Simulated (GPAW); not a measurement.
# Quasiparticle gap of WO3 (P4/nmm) in GPAW

Aim: the G0W0 gap of WO3 (P4/nmm) on LDA, step by step.

Method: LDA and many-body steps on it, plane waves, in GPAW 26.7.0.

This is a report of a sequence of runs, with most program output left out.

The database entry behind the starting cell lists a temperature of 1200 K, so it need not match the best structure at ambient conditions.

**1. The starting structure**

Symmetry: P4/nmm, No. 129, tetragonal system. Conventional cell: a = 5.303 Å, b = 5.303 Å, c = 3.935 Å, α = 90.00°, β = 90.00°, γ = 90.00°. Nearest to W lie 6 O at 1.73 to 2.21 Å. Nearest to O lie 2 W at 1.89 Å. O has 2 W at 1.73 to 2.21 Å nearest. Farther neighbours and most contacts between anions are not listed.

The cell and positions come from the Crystallography Open Database and are kept as given unless a step says otherwise. Spin-orbit coupling is left out unless a step names it.

**2. Ground state**

This step: GPAW 26.7.0; DFT, LDA, plane waves, PAW.

The ground-state density comes first.

File run.py:

```python
import json
import numpy as np
from gpaw.mpi import world
from ase import Atoms
from gpaw import GPAW, PW, FermiDirac

atoms = Atoms(['W', 'W', 'O', 'O', 'O', 'O', 'O', 'O'],
    cell=[[5.3031000000, 0.0000000000, 0.0000000000],
      [0.0000000000, 5.3031000000, 0.0000000000],
      [0.0000000000, 0.0000000000, 3.9348000000]],
    scaled_positions=[[0.5000000000, 0.0000000000, 0.9336000000],
      [0.0000000000, 0.5000000000, 0.0664000000],
      [0.2500000000, 0.7500000000, 0.0000000000],
      [0.7500000000, 0.7500000000, 0.0000000000],
      [0.7500000000, 0.2500000000, 0.0000000000],
      [0.2500000000, 0.2500000000, 0.0000000000],
      [0.5000000000, 0.0000000000, 0.4940000000],
      [0.0000000000, 0.5000000000, 0.5060000000]],
    pbc=(True, True, True))
calc = GPAW(mode=PW(600),
    xc='LDA',
    kpts={'size': (4, 4, 6), 'gamma': True},
    occupations=FermiDirac(0.001),
    nbands=-10,
    convergence={'density': 1e-6, 'bands': -3},
    maxiter=100,
    txt='gs.txt')
atoms.calc = calc
res = {'energy': atoms.get_potential_energy()}
kpts = calc.get_ibz_k_points()
res['kpts'] = kpts
res['eigenvalues'] = [calc.get_eigenvalues(kpt=k) for k in range(len(kpts))]
res['n_electrons'] = calc.get_number_of_electrons()
calc.write('gs.gpw')

if world.rank == 0:
    with open('result.json', 'w') as f:
        json.dump(res, f, default=lambda x: x.tolist())
```

On the command line:

```sh
$ mpirun -n 4 gpaw python run.py
```

Run time: 35 s. Hardware: 4 MPI ranks of Arm Neoverse V2, shared host; peak memory 0.89 GiB; 2.3 min of CPU time.

This step gave:

* total energy: -78.7552 eV
* gap: 0.4828 eV
* k of the valence top: 0, 0, 0.5
* k of the conduction bottom: 0, 0, 0
* least direct gap: 0.4948 eV

The gap is indirect, with the least direct gap 0.012 eV higher.

**3. Empty states on the mesh, 2×2×4 mesh, 382 bands**

The sums over transitions need many empty states on a uniform mesh; this step solves for them.

File run.py:

```python
import json
import numpy as np
from gpaw.mpi import world
from gpaw import GPAW

calc = GPAW('gs.gpw').fixed_density(kpts={'size': (2, 2, 4), 'gamma': True},
    parallel={'domain': 1, 'band': 1},
    txt='nscf.txt')
calc.diagonalize_full_hamiltonian(nbands=382)
calc.write('full.gpw', mode='all')
res = {}
kpts = calc.get_ibz_k_points()
res['kpts'] = kpts
res['eigenvalues'] = [calc.get_eigenvalues(kpt=k) for k in range(len(kpts))]
res['n_electrons'] = calc.get_number_of_electrons()

if world.rank == 0:
    with open('result.json', 'w') as f:
        json.dump(res, f, default=lambda x: x.tolist())
```

On the command line:

```sh
$ mpirun -n 4 gpaw python run.py
```

Run time: 2 min. Hardware: 4 MPI ranks; peak memory 5.2 GiB; 8.1 min of CPU time.

This step gave:

```yaml
gap: 0.4828 eV
k_of_the_valence_top: 0, 0, 0.5
k_of_the_conduction_bottom: 0, 0, 0
least_direct_gap: 0.4948 eV
k_points_computed: 9
lowest_point_of_the_top_converged_band_above_the_valence_top: 118.1640 eV
```

On this mesh the gap is 0.483 eV.

**4. Screening and self-energy, 2×2×4 mesh, 173 bands, screening to 78 eV**

G0W0 replaces the xc potential by the self-energy, built once from these orbitals. Only a window of levels is corrected, while the sums run over the empty bands that the input names.

This step: G0W0 on LDA, plane waves, PAW.

File run.py:

```python
import json
import numpy as np
from gpaw.mpi import world
from gpaw.response.g0w0 import G0W0

gw = G0W0('full.gpw',
    filename='gw',
    kpts=[0, 2],
    bands=(30, 34),
    ecut=78,
    nbands=173,
    integrate_gamma='WS',
    ppa=True)
gw.calculate()
res = {mode: {k: v for k, v in r.items() if k != 'sigma_eskwn'}
       for mode, r in gw.all_results.items()}

if world.rank == 0:
    with open('result.json', 'w') as f:
        json.dump(res, f, default=lambda x: x.tolist())
```

On the command line:

```sh
$ mpirun -n 4 gpaw python run.py
```

Run time: 51 s. Hardware: 4 MPI ranks; peak memory 1.6 GiB; 3.4 min of CPU time.

Numbers from this step:

| Property | Result |
| --- | --- |
| G0W0 gap on the points computed | 1.821 eV |
| least direct G0W0 gap on the computed points | 1.833 eV |
| Z at the valence top | 0.7551 |
| Z at the conduction bottom | 0.8137 |
| starting gap on the mesh | 0.4828 eV |
| k of the valence top | 0, 0, 0.5 |
| k of the conduction bottom | 0, 0, 0 |

The gap on the mesh goes from 0.48 eV to 1.82 eV, a correction of +1.34 eV.

Limits: finite bands, cutoff and mesh; no spin-orbit coupling; coarse k mesh. v1 is the top filled band, c1 the lowest empty one. The levels before and after the correction (eV, zero at the valence-band top of each column):

|  | conduction bottom | valence top |
| --- | --- | --- |
| Kohn-Sham | 0.48 | 0.00 |
| G0W0 | 1.82 | 0.00 |

|  | level | energy (eV) |
| --- | --- | --- |
| Kohn-Sham | Γ v2 | -1.192 |
| Kohn-Sham | Γ v1 | -0.012 |
| Kohn-Sham | Γ c1 | 0.483 |
| Kohn-Sham | Γ c2 | 1.506 |
| Kohn-Sham | (0 0 0.5) v2 | -0.372 |
| Kohn-Sham | (0 0 0.5) v1 | 0.000 |
| Kohn-Sham | (0 0 0.5) c1 | 0.496 |
| Kohn-Sham | (0 0 0.5) c2 | 3.847 |
| G0W0 | Γ v2 | -1.270 |
| G0W0 | Γ v1 | -0.012 |
| G0W0 | Γ c1 | 1.821 |
| G0W0 | Γ c2 | 2.845 |
| G0W0 | (0 0 0.5) v2 | -0.366 |
| G0W0 | (0 0 0.5) v1 | 0.000 |
| G0W0 | (0 0 0.5) c1 | 1.834 |
| G0W0 | (0 0 0.5) c2 | 5.473 |

**5. Where the time went**

Times are wall times on 4 MPI ranks of Arm Neoverse V2, shared host, good to a factor of about two.

| step | time | share | memory (GiB) |
| --- | --- | --- | --- |
| ground state | 35 s | 17 % | 0.89 |
| empty states on the mesh | 2 min | 59 % | 5.2 |
| screening and self-energy | 51 s | 25 % | 1.6 |

**6. Outcome**

```
LDA gap              : 0.48 eV, indirect (only 12 meV under the direct gap)
G0W0 gap on the mesh : 1.82 eV
GW settings          : 2×2×4 mesh, 173 bands, screening to 78 eV, Godby-Needs plasmon pole
known limits         : not at the basis limit; no spin-orbit coupling; coarse k mesh
```

**Reading.** G0W0 moves the gap on the mesh from 0.48 eV to 1.82 eV (+1.34 eV), with Z of 0.76 and 0.81 at the edges. Only 2 of the mesh's irreducible points were corrected, so a valley elsewhere could overtake. The dearest step here is «empty states on the mesh». Bands and cutoff are finite, so the gap is not at the basis limit. The miss can reach some tenths of an eV and take either sign; the mesh is an error of its own. These stock PAW sets were not made for GW; the filled d or f shell of W lies in the frozen core, which bears on start and correction. In the G0W0 run levels were corrected at 2 k points alone, so a gap called «on the mesh» is the least over those, and an edge elsewhere would be missed. The 2×2×4 mesh is coarse for this cell, which bears on the long-range parts of exchange and screening. The many-body steps are scalar-relativistic: spin-orbit coupling is not in them.

[Paths, hosts, dates, memory and timing lines, banners, echoed tables and standing remarks are left out of the program output.]

[Logs are printed without paths, hosts, clocks, repeated set-up lines and the standing remarks that a program may print on its own settings, such as how far it seeks lower states.]

[Runs of the session that timed out or met a known fault of the program may be left out.]

[Hosts, paths, dates, database ids (printed as entryN), source tags and the programs' standing remarks are cut or masked in the printed files.]
